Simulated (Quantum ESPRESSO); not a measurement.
# Energy-loss spectra of ZnS at finite momentum, part 2 of 2

What would EELS show for ZnS at finite q? The cell comes from an older database entry, whose edges can differ from later determinations, mostly by under a per cent.

Quantum ESPRESSO 7.5; DFT, PBE, plane waves with norm-conserving potentials (PseudoDojo), scalar-relativistic, Liouville-Lanczos linear response at finite momentum transfer.

So far. Step 2 (Ground state): There is a gap, 2.11 eV on this mesh (points off the mesh can give less).

The database entry behind the starting cell differs from later determinations by our own check (about 0.1 % short), so it need not match the best structure at ambient conditions.

**4. Loss function, TDDFT (continued)**

|q| = 0.30 Å⁻¹. The momentum lies along (1.00, 0.00, 0.00); sum at mesh points, not converged in k. Table of loss function −Im 1/ε(q,E), q = 0.30 Å⁻¹ by energy loss; read off at these points:

energy loss (eV), loss function −Im 1/ε(q,E), q = 0.30 Å⁻¹ and a bar:
```
      0.0       0.00 
      1.0       0.00 
      2.0       0.00 
      3.0       0.01 
      4.0       0.01 
      5.0       0.01 
      6.0       0.02 
      7.0       0.04 #
      8.0       0.15 ###
      9.0       0.24 ####
     10.0       0.32 #####
     11.0       0.40 #######
     12.0       0.50 ########
     13.0       0.64 ###########
     14.0       0.82 ##############
     15.0       1.07 ##################
     16.0       1.36 ######################
     17.0       1.65 ###########################
     18.0       1.81 ##############################
     18.2       1.82 ##############################
     19.0       1.76 #############################
     20.0       1.55 #########################
     21.0       1.28 #####################
     22.0       1.05 #################
     23.0       0.86 ##############
     24.0       0.71 ############
     25.0       0.60 ##########
     26.0       0.51 ########
     27.0       0.44 #######
     28.0       0.38 ######
     29.0       0.33 #####
     30.0       0.28 #####
     31.0       0.25 ####
     32.0       0.22 ####
     33.0       0.20 ###
     34.0       0.18 ###
     35.0       0.17 ###
     36.0       0.16 ###
     37.0       0.16 ###
     38.0       0.15 ###
     39.0       0.15 ##
     40.0       0.15 ##
```

The loss function −Im 1/ε(q,E), q = 0.30 Å⁻¹ has its highest peak at 18.2 eV.

**5. Loss function, RPA**

The inverse dielectric function at finite momentum is what electrons and inelastic X-rays measure.

eels.in reads:

```
&lr_input
  prefix = 'x'
  outdir = './tmp'
  restart = .false.
/
&lr_control
  calculator = 'lanczos'
  itermax = 300
  q1 = 0.18245
  q2 = 0.0
  q3 = 0.0
  approximation = 'RPA_with_CLFE'
  pseudo_hermitian = .true.
/
```

spectrum.in reads:

```
&lr_input
  prefix = 'x'
  outdir = './tmp'
  eels = .true.
  itermax0 = 300
  itermax = 20000
  extrapolation = 'osc'
  epsil = 0.02205
  units = 1
  start = 0.0
  end = 40
  increment = 0.08
/
```

On the command line:

```sh
$ mpirun -n 4 turbo_eels.x -nk 4 -in eels.in
$ turbo_spectrum.x -in spectrum.in
```

The log of the run:

```text
[banner, memory and clock lines left out]

     IMPORTANT: XC functional enforced from input :
     Exchange-correlation= PBE
                           (   1   4   3   4   0   0   0)
     Any further DFT definition will be discarded

     G-vector sticks info

     I. Timrov, N. Vast, R. Gebauer, and S. Baroni,
     Electron energy loss and inelastic x-ray scattering cross sections
     from time-dependent density-functional perturbation theory
     Phys. Rev. B 88, 064301 (2013); ibid. 91, 139901 (2015).

     I. Timrov, N. Vast, R. Gebauer, and S. Baroni,
[...]
Lanczos iteration:    299
     alpha(00000299)=  0.000000
     beta (00000299)= 49.077911
     gamma(00000299)= 49.077911
     z1=       1  0.000000000000000E+00  0.000000000000000E+00

     Lanczos iteration:    300
     alpha(00000300)=  0.000000
     beta (00000300)= 49.551156
     gamma(00000300)= 49.551156
     z1=       1 -0.523094462084471E-02 -0.471059737860122E-13
     End of Lanczos iterations

     Finished linear response calculation...

                                        0.00s GPU  (     150 calls)
                                        0.00s GPU  (    4200 calls)

     US routines

     EELS routines
                                        0.00s GPU  (     150 calls)
```

The job ended after 7.3 min (4 MPI ranks of Arm Neoverse V1, shared host; peak memory 0.29 GiB; 29 min of CPU time).

Read-outs, printed or worked out from the files:

- f-sum rule violated by: 71.03 %
- centre of weight of the strongest loss peak in the window: 18.35 eV

|q| = 0.30 Å⁻¹. The momentum lies along (1.00, 0.00, 0.00); sum at mesh points, not converged in k. Table of loss function −Im 1/ε(q,E), q = 0.30 Å⁻¹ by energy loss; read off at these points:

energy loss (eV), loss function −Im 1/ε(q,E), q = 0.30 Å⁻¹ and a bar:
```
      0.0       0.00 
      1.0       0.00 
      2.0       0.00 
      3.0       0.01 
      4.0       0.01 
      5.0       0.01 
      6.0       0.02 
      7.0       0.04 #
      8.0       0.16 ###
      9.0       0.25 ####
     10.0       0.32 ######
     11.0       0.40 #######
     12.0       0.50 #########
     13.0       0.63 ###########
     14.0       0.81 ##############
     15.0       1.04 ##################
     16.0       1.32 #######################
     17.0       1.59 ###########################
     18.0       1.73 ##############################
     18.2       1.74 ##############################
     19.0       1.68 #############################
     20.0       1.47 #########################
     21.0       1.22 #####################
     22.0       1.00 #################
     23.0       0.82 ##############
     24.0       0.70 ############
     25.0       0.60 ##########
     26.0       0.52 #########
     27.0       0.46 ########
     28.0       0.41 #######
     29.0       0.36 ######
     30.0       0.31 #####
     31.0       0.28 #####
     32.0       0.25 ####
     33.0       0.22 ####
     34.0       0.20 ###
     35.0       0.19 ###
     36.0       0.17 ###
     37.0       0.17 ###
     38.0       0.16 ###
     39.0       0.15 ###
     40.0       0.15 ###
```

The centre of weight of the strongest loss peak goes from 18.4 to 18.3 eV, at about the same cost.

**6. Outcome**

* centre of weight of the strongest loss peak in the window (loss function, TDDFT, q = 0.30 per Å): 18.4 eV
* centre of weight of the strongest loss peak in the window (loss function, RPA, q = 0.30 per Å): 18.3 eV

The centre of weight of the loss peak changes by under 1 % in “loss function, RPA”. At q = 0.30 Å⁻¹ the loss function has distinct maxima near 18.3 eV. Heights and fine structure depend on the k-mesh and the broadening typed, and on the length of the Lanczos chain. The window ends at 40 eV, and stronger loss can lie above it. Excitons are missing, and the PBE gap shifts the onset of loss.

[Machine, clock, banner and «Message from routine» lines are left out of the logs.]

[Logs are printed without paths, hosts, clocks, repeated set-up lines and the standing remarks that a program may print on its own settings, such as how far it seeks lower states.]

[Hosts, paths, dates, database ids (printed as entryN), source tags and the programs' standing remarks are cut or masked in the printed files.]
